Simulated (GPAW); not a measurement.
# Angle-resolved view of monolayer T-TaS2, part 2 of 3

Aim: the bands that angle-resolved photoemission would see on monolayer T-TaS2, and the vacuum level. The plain 1×1 cell leaves out the charge-density wave that the real sheet forms. Spin–orbit coupling is left out of the bands unless a step names it.

GPAW 26.7.0; DFT, PBEsol, PAW datasets of GPAW, plane waves, scalar-relativistic.

So far, work function, upper face (eV): step 2 (relaxation) 4.91.

## (3) Bands by layer

The main run: bands along the zone's path, the DOS and the planar potential.

Contents of run.py:

```python
import json
import numpy as np
from ase import Atoms
from ase.parallel import paropen
from gpaw import GPAW, PW, FermiDirac, Mixer, MixerDif, setup_paths

setup_paths.insert(0, '.')
atoms = Atoms(['S', 'Ta', 'S'],
              cell=[[3.35, 0.0, 0.0], [-1.675, 2.901185, 0.0], [0.0, 0.0, 17.93]],
              scaled_positions=[[0.333334, 0.666667, 0.584469], [0.0, -0.0, 0.5], [0.666666, 0.333333, 0.415531]],
              pbc=(True, True, True),
              magmoms=[0.0, -0.6, 0.0])
params = dict(mode=PW(420),
              xc='PBEsol',
              kpts={'size': (12, 12, 1), 'gamma': True},
              occupations=FermiDirac(0.02),
              nbands=-8,
              maxiter=200,
              txt='gs.txt',
              mixer=MixerDif(0.05, 8, 80))
atoms.calc = calc = GPAW(**params)
atoms.get_potential_energy()
ef = calc.get_fermi_level()
nk, ns = len(calc.get_ibz_k_points()), calc.get_number_of_spins()
out = dict(free=atoms.get_potential_energy(force_consistent=True), ef=ef, nel=calc.get_number_of_electrons(), cell=atoms.cell[:], frac=atoms.get_scaled_positions(wrap=False),
           eig=[[calc.get_eigenvalues(k, s) for k in range(nk)] for s in range(ns)], forces=atoms.get_forces(apply_constraint=False), moments=atoms.get_magnetic_moments())
out['v'] = calc.get_electrostatic_potential().mean(axis=(0, 1))
out['site_potential'] = calc.get_atomic_electrostatic_potentials()
dos = calc.dos(shift_fermi_level=False)
e = ef + np.arange(-30, 12, 0.05)
out['e'], out['dos'] = e - ef, dos.raw_dos(e, width=0.12)
kpts = [[0.333333, 0.333333, 0.0], [0.316667, 0.316667, 0.0], [0.3, 0.3, 0.0], [0.283333, 0.283333, 0.0], ..., [0.35, 0.3, 0.0]]  # list cut here
bands = calc.fixed_density(kpts=kpts, symmetry='off', txt='bands.txt', convergence={'bands': -2})
out['band_e'] = [[bands.get_eigenvalues(k, s) for k in range(len(kpts))] for s in range(ns)]
bands.write('bands.gpw', mode='all')
with paropen('out.json', 'w') as f:
    json.dump(out, f, default=lambda a: a.tolist())
```

The run is started by

```sh
> gpaw-setup -f PBEsol S > setup.log
> gpaw-setup -f PBEsol Ta > setup.log
> OMP_NUM_THREADS=1 mpirun -n 4 gpaw python run.py > run.log
```

Numbers of over 12 decimals in the logs are rounded to 6 here.

What it wrote:

```text
__  _  _
 | _ |_)|_||  |
 |__||  | ||/\| - 26.7.0

units:  Angstrom and eV
cores:  4
OpenMP: True

Versions:

Paths:

Git-hashes:

OMP_NUM_THREADS: 1

Environment variables:
  GPAW_CPUPY:          False
  GPAW_DEBUG:          False
  GPAW_MPI_BACKEND:    cgpaw
  GPAW_MPI_OPTIONS:    None
  GPAW_NO_C_EXTENSION: False
  GPAW_NO_GPU_MPI:     False
  GPAW_TRACE:          False
  GPAW_USE_GPUS:       False

Input parameters:
  mode=PW(ecut=420.0),
  kpts=MonkhorstPack(size=(12, 12, 1), gamma=True),
  maxiter=200,
  mixer=Pulay(name='pulay', nmaxold=8, beta=0.05, weight=80, sigma=0.015, g_ss=None),
  nbands=-8,
  occupations=Occupations(name='fermi-dirac', width=0.02, fixmagmom=False),
  xc=XC(name='PBEsol')

Diagonalizing LCAO Hamiltonian
Converting LCAO to pw mode

         S

       Ta
            S

Atoms  # Å, Bohr magnetons
|   | symbol |        x |        y |         z |    initial magnetic moments |
|---|--------|----------|----------|-----------|-----------------------------|
| 0 |      S | 0.000002 | 1.934124 | 10.479529 | ( 0.0000,  0.0000,  0.0000) |
| 1 |     Ta | 0.000000 | 0.000000 |  8.965000 | ( 0.0000,  0.0000, -0.6000) |
| 2 |      S | 1.674998 | 0.967061 |  7.450471 | ( 0.0000,  0.0000,  0.0000) |

Unit cell  # Å
| periodic |         x |        y |         z |   lengths |     angles |
|----------|-----------|----------|-----------|-----------|------------|
|      yes |  3.350000 | 0.000000 |  0.000000 |  3.350000 |  90.000000 |
|      yes | -1.675000 | 2.901185 |  0.000000 |  3.350000 |  90.000000 |
|      yes |  0.000000 | 0.000000 | 17.930000 | 17.930000 | 120.000001 |

Number of symmetries: 2
Symmetry operations  # r_c * U_cc + t_c -> r_c
|   | kind |            matrix            |
|---|------|------------------------------|
| 0 |  E   |  1, 0, 0,  0, 1, 0,  0, 0, 1 |
| 1 |  i   | -1, 0, 0,  0,-1, 0,  0, 0,-1 |

BZ-sampling:
  Number of BZ points: 144
  Number of IBZ points: 74

  Monkhorst-Pack size: [12, 12, 1]
  Monkhorst-Pack shift: [0.041667, 0.041667, 0.0]

K-points  # in reciprocal-cell coordinates
|     |                                coordinates |     weight |
|-----|--------------------------------------------|------------|
|   0 | ( -0.00000000,  -0.00000000,   0.00000000) | 0.00694444 |
|   1 | ( -0.00000000,   0.08333333,   0.00000000) | 0.01388889 |
|   2 | ( -0.00000000,   0.16666667,   0.00000000) | 0.01388889 |
|   3 | ( -0.00000000,   0.25000000,   0.00000000) | 0.01388889 |
|   4 | ( -0.00000000,   0.33333333,   0.00000000) | 0.01388889 |
|   5 | ( -0.00000000,   0.41666667,   0.00000000) | 0.01388889 |
|   6 | ( -0.00000000,   0.50000000,   0.00000000) | 0.00694444 |
|   7 | (  0.08333333,  -0.41666667,   0.00000000) | 0.01388889 |
|   8 | (  0.08333333,  -0.33333333,   0.00000000) | 0.01388889 |
|   9 | (  0.08333333,  -0.25000000,   0.00000000) | 0.01388889 |
| ... |                                            |            |
|  73 | (  0.50000000,   0.50000000,   0.00000000) | 0.00694444 |

Plane wave coefficients: 3455
Cutoff: 420.0 eV

Spin-components: 2 (collinear spins)
Bands:           21
Projectors:      16
Spin-degeneracy: 1
Datatype:        complex128

  Storage: CPU
  Wave functions: 171_810_240 bytes (42_952_560 per core)
  Projectors: 94_086_560 bytes (23_521_640 per core)

Parallelization:
  kpt:    4
  domain: 1
  band:   1

Density:
  Valence electrons: 25.0
  Components: 2
  Grid points: [16 16 90]
  Charge: 0.0  # |e|

Potential:
  Grid points: [16 16 90]

species:
  S:
    name:    Sulfur
    Z:       16.0
    valence: 6
    core:    10
    charge:  0.0  # [|e|]
    compensation charges:
      type: gauss
      rc: 0.24  # [Å]
      lmax: 2
    cutoffs:
      filter: 1.77  # [Å]
      core: 1.66  # [Å]
    projectors
    | kind |    occ | energy [eV] | rcut [Å] |
    |------|--------|-------------|----------|
    |   3s |  2.000 |     -17.192 |    0.974 |
    |   3p |  4.000 |      -6.978 |    0.979 |
    |    s |        |      10.020 |    0.974 |
    |    p |        |      20.234 |    0.979 |
    |    d |        |       0.000 |    0.900 |

    Using partial waves for S as LCAO basis

  Ta:
    name:    Tantalum
    Z:       73.0
    valence: 13
    core:    60
    charge:  0.0  # [|e|]
    compensation charges:
      type: gauss
      rc: 0.42  # [Å]
      lmax: 2
    cutoffs:
      filter: 2.36  # [Å]
      core: 3.45  # [Å]
    projectors
    | kind |    occ | energy [eV] | rcut [Å] |
    |------|--------|-------------|----------|
    |   5s |  2.000 |     -72.818 |    1.365 |
    |   6s |  2.000 |      -5.457 |    1.365 |
    |   5p |  6.000 |     -39.444 |    1.349 |
    |   6p |  0.000 |      -1.369 |    1.349 |
    |   5d |  3.000 |      -3.632 |    1.307 |
    |    d |        |      23.579 |    1.307 |

    Using partial waves for Ta as LCAO basis

Reference energy: -445726.538969  # eV

eigensolver:
  PPCG
  Converge bands: occupied
  niter=2

density mixing:
  Pulay-Mixer
  Linear mixing parameters: 0.05
  Old densities: 8
  Fourier metric: weight=80, sigma=0.015

occupation numbers:
  Fermi-Dirac:
    width: 0.0200  # eV

poisson solver:
  ecut: 3360.0  # eV

xc functional:
  name: PBEsol with 2 nearest neighbor stencil

Initialization done in: 2.479 s

convergence criteria:
- Maximum [total energy] change in last 3 cyles: 0.0005 eV / valence electron
- Maximum integral of absolute [dens]ity change: 0.0001 electrons / valence electron
- Maximum integral of absolute [eigenst]ate change: 4e-08 eV^2 / valence electron
maximum number of iterations: 200

SCF iterations
|iter     |     time |      energy | eigst |  dens |  magmom |
|---------|----------|-------------|-------|-------|---------|
|iter:   1|       0s |  -22.979863 | +0.24 |       |  -0.5989|
|iter:   2|       3s |  -22.905151 | -1.27 | -1.04 |  -0.5792|
|iter:   3|       5s |  -22.555353 | -1.51 | -1.08 |  -0.4736|
|iter:   4|       8s |  -22.523936 | -2.53 | -1.30 |  -0.4358|
|iter:   5|      10s |  -22.500430 | -2.07 | -1.37 |  -0.3063|
|iter:   6|      12s |  -22.502916 | -2.94 | -1.62 |  -0.1739|
|iter:   7|      15s |  -22.503099c| -3.52 | -2.06 |  -0.1395|
|iter:   8|      17s |  -22.503312c| -4.25 | -2.32 |  -0.1260|
|iter:   9|      20s |  -22.503928c| -4.49 | -2.38 |  -0.0887|
|iter:  10|      22s |  -22.504060c| -5.28 | -2.70 |  -0.0800|
|iter:  11|      24s |  -22.504398c| -5.00 | -2.75 |  -0.0474|
|iter:  12|      27s |  -22.504474c| -5.50 | -3.01 |  -0.0338|
|iter:  13|      29s |  -22.504544c| -5.20 | -3.12 |  -0.0103|
|iter:  14|      32s |  -22.504547c| -6.27 | -3.55 |  -0.0079|
|iter:  15|      34s |  -22.504549c| -6.56 | -3.69 |  -0.0044|
|iter:  16|      37s |  -22.504550c| -6.87 | -4.00c|  -0.0015|
|iter:  17|      39s |  -22.504550c| -7.53c| -4.30c|  -0.0011|

Converged in 17 steps
SCF loop duration: 40.556 s (2.386 s/step)
Energy contributions relative to reference atoms: (reference = -445726.538969)

Energy contributions:
  Kinetic:          19.117454
  Coulomb:         -21.213399
  Zero:             -0.163903
  External:          0.000000
  Xc:              -20.243402
  Entropy:          -0.002601
  Spinorbit:         0.000000
  ----------------------------
  Free energy:     -22.505850
  Extrapolated:    -22.504550

dipole moment: (-6.023971, -10.433823, -0.000009)  # |e|*Ang

Total magnetic moment: (0.000000, 0.000000, -0.001127)

Local magnetic moments
|        x |        y |         z |
|----------|----------|-----------|
| 0.000000 | 0.000000 | -0.000193 |  # S    0
| 0.000000 | 0.000000 | -0.000324 |  # Ta   1
| 0.000000 | 0.000000 | -0.000193 |  # S    2

Fermi level: -0.795
Eigenvalues  # (at kpt = [-0.000, -0.000, 0.000])
| band index |      eig [eV] | occ [0-1] |      eig [eV] | occ [0-1] |
|------------|---------------|-----------|---------------|-----------|
|          0 |       -69.430 |     1.000 |       -69.430 |     1.000 |
|        ... |               |           |               |           |
|          4 |       -15.616 |     1.000 |       -15.616 |     1.000 |
|          5 |       -14.066 |     1.000 |       -14.066 |     1.000 |
|          6 |        -7.105 |     1.000 |        -7.106 |     1.000 |
|          7 |        -4.746 |     1.000 |        -4.746 |     1.000 |
|          8 |        -4.746 |     1.000 |        -4.746 |     1.000 |
|          9 |        -3.451 |     1.000 |        -3.451 |     1.000 |
|         10 |        -1.546 |     1.000 |        -1.547 |     1.000 |
|         11 |        -1.546 |     1.000 |        -1.547 |     1.000 |
|         12 |        -0.751 |     0.100 |        -0.751 |     0.101 |
|         13 |        -0.751 |     0.100 |        -0.751 |     0.101 |
|         14 |        -0.392 |     0.000 |        -0.393 |     0.000 |
|         15 |         3.285 |     0.000 |         3.285 |     0.000 |
|         16 |         3.285 |     0.000 |         3.285 |     0.000 |
|         17 |         3.646 |     0.000 |         3.646 |     0.000 |
|         18 |         3.969 |     0.000 |         3.969 |     0.000 |
|         19 |         4.598 |     0.000 |         4.597 |     0.000 |
|         20 |         4.654 |     0.000 |         4.654 |     0.000 |

No gap
No difference between direct/indirect transitions

Forces  # eV/Ang
|        x |        y |        z |
|----------|----------|----------|
| -0.00006 | -0.00000 |  0.16474 |  # S    0
|  0.00000 |  0.00000 |  0.00000 |  # Ta   1
|  0.00006 |  0.00000 | -0.16474 |  # S    2

Force computation time: 0.204  # s

timing:  # [seconds]
  Total:  74.331  # ━━━━━━━━━━━━━━━━━━━━━━━━━━━━━━━━━━━━━━━━━━━━━━━━━━━━━━━━━
  Init:    2.102  # ━╸
  SCF:    40.556  # ━━━━━━━━━━━━━━━━━━━━━━━━━━━━━━━
  Forces:  0.204  #

Max RSS: 329.590  # MiB
```

Run time: 76 s. Hardware: 4 MPI ranks of Intel Xeon Platinum 8488C (Sapphire Rapids), shared host; 5.1 min of CPU time.

This step gave:

| Property | Result |
| --- | --- |
| free energy | -22.51 eV |
| Fermi energy | -0.7946 eV |
| absolute magnetization | 0 μB |
| work function, upper face | 5.064 eV |
| work function, lower face | 5.064 eV |
| DOS at the Fermi level | 1.685 states/eV/cell |

A(k,E), total, spin up over k along the path and E. Zero: Fermi level.

Values in eV⁻¹, 12 rows by 16 columns, each cell a mean:
```
0.90 0.72 0.50 1.01 1.43 1.62 1.93 1.77 1.28 1.31 1.11 0.49 0.56 0.85 0.87 0.91
0.26 0.94 1.27 0.88 0.47 0.35 0.20 0.26 0.60 0.48 0.37 1.02 1.31 1.18 0.64 0.22
1.57 0.56 0.31 0.65 0.76 0.25 0.15 0.18 0.46 1.32 1.46 0.82 0.47 0.65 1.26 1.69
1.00 1.44 1.44 1.14 1.26 1.59 0.99 1.38 1.47 0.55 0.18 0.11 0.09 0.12 0.50 0.90
0.11 0.16 0.34 0.70 0.83 1.10 2.13 1.47 0.93 0.70 0.30 0.18 0.16 0.59 0.52 0.12
0.08 0.09 0.13 0.23 0.37 1.09 1.46 1.45 0.73 0.55 0.83 0.92 0.92 0.42 0.10 0.08
0.15 0.26 0.73 0.93 1.56 1.56 0.72 1.08 1.62 1.56 1.47 1.11 1.08 0.69 0.24 0.15
1.70 1.26 1.07 1.56 1.14 0.50 0.68 0.53 0.89 0.81 0.72 0.98 0.95 1.37 1.47 1.68
1.14 2.01 1.83 1.05 1.02 1.38 1.47 1.47 1.10 1.28 1.43 1.60 1.70 1.69 1.91 1.18
2.03 1.30 1.56 1.77 1.20 0.36 0.19 0.24 0.75 1.46 1.30 0.93 0.88 0.91 1.05 1.97
0.59 0.78 0.40 0.20 0.44 0.77 0.79 0.79 0.66 0.32 0.61 0.73 0.38 0.54 0.85 0.63
0.08 0.08 0.07 0.06 0.06 0.08 0.11 0.10 0.07 0.06 0.08 0.26 0.61 0.45 0.15 0.08
```
Columns: k along the path (Å⁻¹) from 0 to 2.96; rows upwards: E (eV) from -7.7 to 4.35.

A(k,E), total, spin dn over k along the path and E. Zero: Fermi level.

Ten even steps from '_' (0.05 eV⁻¹) to '@' (3.17 eV⁻¹), each cell a mean:
```
==::..______--::::--==##@@%%++==--====++--....::::--::::--==
__::----::::--++**++==--::::====------..______......::::..__
____..------::......__________..::..______..--====--..______
__::--::::----..______________________..==++======++++--..__
++--..______..--::______________..::++**==::..__....::++**++
##**==::........----..______..::****--..______________..--##
..::==++++========++++--::--****::..__________________..--..
______..::--======++**@@@@@@**--..__________________::::____
______________........--++--::::----..____________::::______
____________________..++##**::......------::::::--..________
______________....::++--..--++--::........::::::..__________
__________::----==**==..__..==++****++==----==--::__________
______::--::..--==++----------==::::--====::::::==--..______
::--==--..::==++--..__..........--......::--------++++==--::
@@%%**++**##==------::------::--==++--------::::::--++**%%@@
::--++%%**::::--::::==++++++++--::------++************++--::
..--==::::==++::----::______..----::==++--::--====--::----..
%%**====++####**--..____________::====------::::::::--==++%%
========--......----::........----::::--::__________..::====
____..____________..::------::..________::--..__....----..__
__________________________________________..------::..______
____________________________________________________________
```
Columns: k along the path (Å⁻¹) from 0 to 2.96; rows upwards: E (eV) from -7.7 to 4.35.

A(k,E), top over k along the path and E. Zero: Fermi level.

Ten even steps from '_' (0.02 eV⁻¹) to '@' (2.08 eV⁻¹), each cell a mean:
```
--::________::::::--==%%@@%%++==----==++::......::--::..::--
__..::::::::::++**++==--::::====------..____________..::..__
______....::........__________..::..________..______________
__________....________________________..::..______......____
::..__________::..________________..----..____________::--::
----::....______::::..________::====::__________________..--
__..::----------------::..::====..____________________....__
________..::::::::--==++==++--::..__________________....____
____________________..::--::....::::..____________::..______
____________________..**%%**::____..::::::::....::..________
______________....::++--..--++--::..........::::..__________
__________::--====**==..__..--++****++==--======::__________
____..::----..::====----------==::::--++==--::::==--....____
::--==--..::====--..__......__..--......::--------++++==--::
@@%%++==++**==::::::..::::::..::--==--::::::::::::--++**%%@@
::--++##**::::--::::----------::..----::==++++++++++**++--::
..--==::::====::::::..______..::::::====::::--====--::----..
%%++----==**++==::______________..----------::::::::----++%%
========--..__..::::..______..::::::..::::____________::--==
____..______________..::::::::..________::::..____..::::..__
__________________________________________..::::::::..______
____________________________________________________________
```
Columns: k along the path (Å⁻¹) from 0 to 2.96; rows upwards: E (eV) from -7.7 to 4.35.

A(k,E), middle over k along the path and E. Zero: Fermi level.

Ten even steps from '_' (0.02 eV⁻¹) to '@' (2.57 eV⁻¹), each cell a mean:
```
--::________::......::======::::::::----::........::::..::--
__..::::::..::--==----......::::::::::______..........::..__
____::==++--....______________......____..::++##**==::..____
..--**======--..______________________::++@@%%%%%%@@@@++....
**++....____::--..________________::**%%**--::..::--==%%@@**
@@##==::........--::..________::++**--..______________..==@@
::--++**++==------====::..::==++::..__________________::--::
______..::--========**%%%%%%++::..__________________::::____
______________........::==::..::--::..____________::..______
______________________........____..::::::::....::..________
__________________..::..____......______........____________
______________....::..______..::::::::..........____________
________..____..::..............____................________
........____::::..______..______..________........::::......
++==--::::::::....::::::--::::::::--::..............::--==++
....::==--........::==++++++==::......::--------------::....
__........----::::--..______..::::::::--......::::........__
--::::::--==++++::..____________::----::....________....::--
............__..----::........----::::::..______________....
__________________..::------::..________....______......____
____________________________________________........________
____________________________________________________________
```
Columns: k along the path (Å⁻¹) from 0 to 2.96; rows upwards: E (eV) from -7.7 to 4.35.

(Part 2 of 3 ends here.)

[Logs are printed without paths, hosts, clocks, repeated set-up lines and the standing remarks that a program may print on its own settings, such as how far it seeks lower states.]

[Hosts, paths, dates, database ids (printed as entryN), source tags and the programs' standing remarks are cut or masked in the printed files.]

[Maps of the electrostatic potential energy from the unnamed code leave out the sawtooth potential of an applied field or a dipole correction, so their vacuum need not be flat; work functions include it.]
